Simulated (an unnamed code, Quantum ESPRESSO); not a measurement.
**CsI (Pm-3m): converging a phonon run**

Aim: how the phonons of CsI (Pm-3m) move with one setting, and at what cost.

Calculated with Quantum ESPRESSO 7.5; DFT PBEsol, scalar-relativistic, plane waves, PseudoDojo norm-conserving pseudopotentials.

## Step 1: The starting structure

Symmetry: Pm-3m, No. 221, cubic system. The conventional cell has a = 4.567 Å, b = 4.567 Å, c = 4.567 Å, α = 90.00°, β = 90.00°, γ = 90.00°. Cs has 8 I at 3.95 Å nearest. Nearest to I lie 8 Cs at 3.95 Å. Farther neighbours and most contacts between anions are not listed.

Structure file:

```cif
data_structure
_symmetry_space_group_name_H-M 'Pm-3m'
_symmetry_Int_Tables_number 221
_cell_length_a 4.5667
_cell_length_b 4.5667
_cell_length_c 4.5667
_cell_angle_alpha 90.000
_cell_angle_beta 90.000
_cell_angle_gamma 90.000
_cell_volume 95.24
loop_
_atom_site_label
_atom_site_type_symbol
_atom_site_symmetry_multiplicity
_atom_site_Wyckoff_symbol
_atom_site_fract_x
_atom_site_fract_y
_atom_site_fract_z
_atom_site_occupancy
Cs1 Cs 1 a 0.00000 0.00000 0.00000 1
I1 I 1 b 0.50000 0.50000 0.50000 1
```

## Step 2: A first look

Before anything dear is run, a loose run with smearing shows whether this is a metal and how far the cell is from rest.

File probe.in:

```
 &control
    calculation='scf',
    prefix='x',
    outdir='./tmp',
    pseudo_dir='./pseudo',
    tprnfor=.true.,
    tstress=.true.,
    verbosity='high',
 /
 &system
    ibrav=1,
    celldm(1)=8.62981229,
    nat=2,
    ntyp=2,
    ecutwfc=70.0,
    occupations='smearing',
    smearing='gaussian',
    degauss=0.01,
 /
 &electrons
    conv_thr=1.0d-07,
    mixing_beta=0.7,
    electron_maxstep=100,
 /
ATOMIC_SPECIES
 Cs    132.9055  Cs.upf
 I     126.9045  I.upf
ATOMIC_POSITIONS crystal
 Cs     0.000000000   0.000000000   0.000000000
 I      0.500000000   0.500000000   0.500000000
K_POINTS automatic
 4 4 4 0 0 0
```

The run is started by

```console
$ OMP_NUM_THREADS=1 mpirun -n 2 pw.x -nk 2 -in probe.in > probe.out
```

What it wrote:

```text
[banners, grids, parts of the stress and lines that vanish by symmetry left out]
Program PWSCF v.7.5
     bravais-lattice index     =            1
     lattice parameter (alat)  =       8.6298  a.u.
[...]
kinetic-energy cutoff     =      70.0000  Ry
     charge density cutoff     =     280.0000  Ry
     scf convergence threshold =      1.0E-07
[...]
Exchange-correlation= PBESOL
                           (   1   4  10   8   0   0   0)
[...]
48 Sym. Ops., with inversion, found
[...]
(     0          1          0      )
                  (     0          0          1      )
[...]
(  0.0000000  1.0000000  0.0000000 )
                  (  0.0000000  0.0000000  1.0000000 )
[...]
(     0         -1          0      )
                  (     0          0          1      )
[...]
(     1          0          0      )
[...]
( -1.0000000  0.0000000  0.0000000 )
                  (  0.0000000  1.0000000  0.0000000 )
[...]
number of k points=    10  Gaussian smearing, width (Ry)=  0.0100
[...]
c_bands:  2 eigenvalues not converged
[...]
c_bands:  2 eigenvalues not converged
[...]
End of self-consistent calculation
[...]
the Fermi energy is     4.4916 ev
!    total energy              =     -72.87117598 Ry
[...]
convergence has been achieved in   6 iterations
[...]
atom    1 type  1   force =     0.00000000    0.00000000    0.00000000
     atom    2 type  2   force =     0.00000000    0.00000000    0.00000000
[...]
Total force =     0.000000     Total SCF correction =     0.000000
[...]
total   stress  (Ry/bohr**3)                   (kbar)     P=       -4.50
[...]
XML data file, charge density, pseudopotentials, collected wavefunctions

   JOB DONE.
```

The job ended after 4.4 s (2 MPI ranks of AMD EPYC 9R14 (Zen 4), shared host).

Read from the output:

- volume per atom: 47.62 Å³
- pressure: -0.45 GPa
- gap on the k-mesh: 3.710 eV

A gap of 3.7 eV opens on this mesh, so the crystal is taken as an insulator; the start stands at -0.45 GPa.

## Step 3: Relaxation

The relaxation runs at a cutoff a fifth above that of the response, since stress converges more slowly with the basis than frequencies do. Forces and stress are brought to rest with tight thresholds.

File relax.in:

```
 &control
    calculation='vc-relax',
    prefix='x',
    outdir='./tmp',
    pseudo_dir='./pseudo',
    tprnfor=.true.,
    tstress=.true.,
    forc_conv_thr=2.0d-05,
    etot_conv_thr=1.0d-07,
    nstep=40,
 /
 &system
    ibrav=1,
    celldm(1)=8.62981229,
    nat=2,
    ntyp=2,
    ecutwfc=84,
    occupations='fixed',
    nbnd=10,
 /
 &electrons
    conv_thr=1.0d-11,
    mixing_beta=0.7,
    electron_maxstep=100,
 /
 &ions
 /
 &cell
    press_conv_thr=0.2,
 /
ATOMIC_SPECIES
 Cs    132.9055  Cs.upf
 I     126.9045  I.upf
ATOMIC_POSITIONS crystal
 Cs     0.000000000   0.000000000   0.000000000
 I      0.500000000   0.500000000   0.500000000
K_POINTS automatic
 4 4 4 0 0 0
```

The run is started by

```console
$ OMP_NUM_THREADS=1 mpirun -n 2 pw.x -nk 2 -in relax.in > relax.out
```

What it wrote:

```text
[banners, grids, parts of the stress and lines that vanish by symmetry left out]
[banner, memory and clock lines left out]
Program PWSCF v.7.5

[...]
kinetic-energy cutoff     =      84.0000  Ry
     charge density cutoff     =     336.0000  Ry
     scf convergence threshold =      1.0E-11
[...]
energy convergence thresh.=      1.0E-07
     force convergence thresh. =      2.0E-05
     press convergence thresh. =      2.0E-01
     Exchange-correlation= PBESOL
                           (   1   4  10   8   0   0   0)
[...]
48 Sym. Ops., with inversion, found
[...]
number of k points=    10
[...]
End of self-consistent calculation
[...]
highest occupied, lowest unoccupied level (ev):     3.0343    6.7441
!    total energy              =     -72.87119927 Ry
[...]
convergence has been achieved in   9 iterations
[...]
atom    1 type  1   force =     0.00000000    0.00000000    0.00000000
     atom    2 type  2   force =     0.00000000    0.00000000    0.00000000
     Total force =     0.000000     Total SCF correction =     0.000000
[...]
total   stress  (Ry/bohr**3)                   (kbar)     P=       -4.49
[...]
number of bfgs steps    =   0
[...]
CELL_PARAMETERS (alat=  8.62981229)
[...]
ATOMIC_POSITIONS (crystal)
Cs               0.0000000000        0.0000000000        0.0000000000
I                0.5000000000        0.5000000000        0.5000000000
[...]
New effective cutoffs (rho, wfc):  336.07   84.08
[...]
End of self-consistent calculation
[...]
highest occupied, lowest unoccupied level (ev):     3.0531    6.7701
!    total energy              =     -72.87124295 Ry
[...]
convergence has been achieved in   6 iterations
[...]
atom    1 type  1   force =     0.00000000    0.00000000    0.00000000
     atom    2 type  2   force =     0.00000000    0.00000000    0.00000000
     Total force =     0.000000     Total SCF correction =     0.000000
[...]
total   stress  (Ry/bohr**3)                   (kbar)     P=       -4.25
[...]
number of bfgs steps    =   1
[...]
WARNING: bfgs curvature condition failed, Theta= 0.846
[...]
CELL_PARAMETERS (alat=  8.62981229)
[...]
ATOMIC_POSITIONS (crystal)
Cs               0.0000000000        0.0000000000        0.0000000000
I                0.5000000000        0.5000000000        0.5000000000
[...]
New effective cutoffs (rho, wfc):  336.84   84.28
[...]
End of self-consistent calculation
[...]
highest occupied, lowest unoccupied level (ev):     3.0815    6.8094
!    total energy              =     -72.87130385 Ry
[...]
convergence has been achieved in   9 iterations
[...]
atom    1 type  1   force =     0.00000000    0.00000000    0.00000000
     atom    2 type  2   force =     0.00000000    0.00000000    0.00000000
     Total force =     0.000000     Total SCF correction =     0.000000
[...]
total   stress  (Ry/bohr**3)                   (kbar)     P=       -3.89
[...]
number of bfgs steps    =   2
[...]
CELL_PARAMETERS (alat=  8.62981229)
[...]
ATOMIC_POSITIONS (crystal)
[...]
New effective cutoffs (rho, wfc):  338.00   84.57
[...]
End of self-consistent calculation
[...]
atom    2 type  2   force =     0.00000000    0.00000000    0.00000000
     Total force =     0.000000     Total SCF correction =     0.000000
[...]
total   stress  (Ry/bohr**3)                   (kbar)     P=       -2.45
[...]
number of bfgs steps    =   4
[...]
CELL_PARAMETERS (alat=  8.62981229)
[...]
ATOMIC_POSITIONS (crystal)
[...]
New effective cutoffs (rho, wfc):  342.41   85.67
[...]
highest occupied, lowest unoccupied level (ev):     3.2883    7.0964
!    total energy              =     -72.87156953 Ry
[...]
convergence has been achieved in  10 iterations
[...]
atom    1 type  1   force =     0.00000000    0.00000000    0.00000000
     atom    2 type  2   force =     0.00000000    0.00000000    0.00000000
     Total force =     0.000000     Total SCF correction =     0.000000
[...]
total   stress  (Ry/bohr**3)                   (kbar)     P=       -1.07
[...]
number of bfgs steps    =   5
[...]
CELL_PARAMETERS (alat=  8.62981229)
[...]
ATOMIC_POSITIONS (crystal)
[...]
New effective cutoffs (rho, wfc):  344.45   86.18
[...]
highest occupied, lowest unoccupied level (ev):     3.3649    7.2032
!    total energy              =     -72.87158893 Ry
[...]
convergence has been achieved in   8 iterations
[...]
atom    1 type  1   force =     0.00000000    0.00000000    0.00000000
     atom    2 type  2   force =     0.00000000    0.00000000    0.00000000
     Total force =     0.000000     Total SCF correction =     0.000000
[...]
total   stress  (Ry/bohr**3)                   (kbar)     P=        0.05
[...]
number of bfgs steps    =   6
[...]
CELL_PARAMETERS (alat=  8.62981229)
[...]
ATOMIC_POSITIONS (crystal)
[...]
New effective cutoffs (rho, wfc):  344.36   86.16
[...]
End of self-consistent calculation
[...]
highest occupied, lowest unoccupied level (ev):     3.3615    7.1985
!    total energy              =     -72.87158897 Ry
[...]
convergence has been achieved in   6 iterations
[...]
atom    1 type  1   force =     0.00000000    0.00000000    0.00000000
     atom    2 type  2   force =     0.00000000    0.00000000    0.00000000
     Total force =     0.000000     Total SCF correction =     0.000000
[...]
total   stress  (Ry/bohr**3)                   (kbar)     P=       -0.00
[...]
bfgs converged in   8 scf cycles and   7 bfgs steps
[...]
End of BFGS Geometry Optimization
     Final enthalpy           =     -72.8715889726 Ry
     File ./tmp/x.bfgs deleted, as requested
[...]
CELL_PARAMETERS (alat=  8.62981229)
[...]
ATOMIC_POSITIONS (crystal)
Cs               0.0000000000        0.0000000000        0.0000000000
I                0.5000000000        0.5000000000        0.5000000000
[...]
Final scf calculation at the relaxed structure.
[...]
kinetic-energy cutoff     =      84.0000  Ry
     charge density cutoff     =     336.0000  Ry
     scf convergence threshold =      1.0E-13
[...]
press convergence thresh. =      2.0E-01
     Exchange-correlation= PBESOL
                           (   1   4  10   8   0   0   0)
[...]
48 Sym. Ops., with inversion, found
[...]
number of k points=    10
[...]
c_bands:  1 eigenvalues not converged
     c_bands:  1 eigenvalues not converged
[...]
End of self-consistent calculation
[...]
highest occupied, lowest unoccupied level (ev):     3.3615    7.1985
!    total energy              =     -72.87158384 Ry
[...]
convergence has been achieved in  11 iterations
[...]
atom    1 type  1   force =     0.00000000    0.00000000    0.00000000
     atom    2 type  2   force =     0.00000000    0.00000000    0.00000000
     Total force =     0.000000     Total SCF correction =     0.000000
[...]
total   stress  (Ry/bohr**3)                   (kbar)     P=       -0.00
[...]
XML data file, charge density, pseudopotentials, collected wavefunctions
```

It took 39 s on 2 MPI ranks; 77 s of CPU time.

Relaxation path:

| step | energy less that of the first step (eV) | largest force (eV/Å) | pressure (GPa) | volume (Å³) |
| --- | --- | --- | --- | --- |
| 1 | 0.0000 | 0.0000 | -0.45 | 95.24 |
| 2 | -0.0006 | 0.0000 | -0.42 | 95.02 |
| 3 | -0.0014 | 0.0000 | -0.39 | 94.69 |
| 4 | -0.0025 | 0.0000 | -0.33 | 94.21 |
| 5 | -0.0038 | 0.0000 | -0.25 | 93.48 |
| 6 | -0.0050 | 0.0000 | -0.11 | 92.39 |
| 7 | -0.0053 | 0.0000 | 0.01 | 91.57 |
| 8 | -0.0053 | 0.0000 | 0.00 | 91.61 |
| 9 | -0.0052 | 0.0000 | 0.00 | 91.61 |

| conventional cell, symmetrised | before | after | change |
| --- | --- | --- | --- |
| a (Å) | 4.567 | 4.508 | -1.3 % |
| b (Å) | 4.567 | 4.508 | -1.3 % |
| c (Å) | 4.567 | 4.508 | -1.3 % |
| volume (Å³/atom) | 47.62 | 45.80 | -3.8 % |

The relaxed structure:

```
CELL_PARAMETERS angstrom
4.50791 0.00000 0.00000
0.00000 4.50791 0.00000
0.00000 0.00000 4.50791
ATOMIC_POSITIONS crystal
Cs 0.00000 0.00000 0.00000
I 0.50000 0.50000 0.50000
```

The last row of the table of steps is pw.x's closing run on a basis chosen anew for the final cell, so its energy can jump.

This step gave:

```
volume per atom   : 45.80 Å³
pressure          : 0 GPa
gap on the k-mesh : 3.837 eV
```

The volume changes by -3.8 % from the cell with which this run began.

## Step 4: Self-consistent run for the response

Perturbation theory inherits every error of the wavefunctions, so the threshold is set near the limit of the arithmetic. With a gap, occupations are fixed, which also allows the response to an electric field.

File scf.in:

```
 &control
    calculation='scf',
    prefix='x',
    outdir='./tmp',
    pseudo_dir='./pseudo',
    tprnfor=.true.,
    tstress=.true.,
 /
 &system
    ibrav=1,
    celldm(1)=8.51871082,
    nat=2,
    ntyp=2,
    ecutwfc=70.0,
    occupations='fixed',
    nbnd=10,
 /
 &electrons
    conv_thr=1.0d-12,
    mixing_beta=0.7,
    electron_maxstep=100,
 /
ATOMIC_SPECIES
 Cs    132.9055  Cs.upf
 I     126.9045  I.upf
ATOMIC_POSITIONS crystal
 Cs     0.000000000   0.000000000   0.000000000
 I      0.500000000   0.500000000   0.500000000
K_POINTS automatic
 4 4 4 0 0 0
```

The run is started by

```console
$ OMP_NUM_THREADS=1 mpirun -n 2 pw.x -nk 2 -in scf.in > scf.out
```

What it wrote:

```text
[banners, grids, parts of the stress and lines that vanish by symmetry left out]
[banner, memory and clock lines left out]
Program PWSCF v.7.5

[...]
kinetic-energy cutoff     =      70.0000  Ry
     charge density cutoff     =     280.0000  Ry
     scf convergence threshold =      1.0E-12
[...]
Exchange-correlation= PBESOL
                           (   1   4  10   8   0   0   0)
[...]
48 Sym. Ops., with inversion, found
[...]
number of k points=    10
[...]
End of self-consistent calculation
[...]
highest occupied, lowest unoccupied level (ev):     3.3615    7.1984
!    total energy              =     -72.87156034 Ry
[...]
convergence has been achieved in  11 iterations
[...]
atom    1 type  1   force =     0.00000000    0.00000000    0.00000000
     atom    2 type  2   force =     0.00000000    0.00000000    0.00000000
     Total force =     0.000000     Total SCF correction =     0.000000
[...]
total   stress  (Ry/bohr**3)                   (kbar)     P=       -0.01
[...]
XML data file, charge density, pseudopotentials, collected wavefunctions
```

Elapsed: 5.3 s, on 2 MPI ranks; 10 s of CPU time.

This step gave:

```yaml
pressure: -0.001 GPa
```

The cell stands at -0.001 GPa, close enough for phonons.

(Part 1 of 5 ends here.)

[Host names and launcher messages were left out of these logs when they were recorded.]

[Logs are printed without paths, hosts, clocks, repeated set-up lines and the standing remarks that a program may print on its own settings, such as how far it seeks lower states.]

[Hosts, paths, dates, database ids (printed as entryN), source tags and the programs' standing remarks are cut or masked in the printed files.]
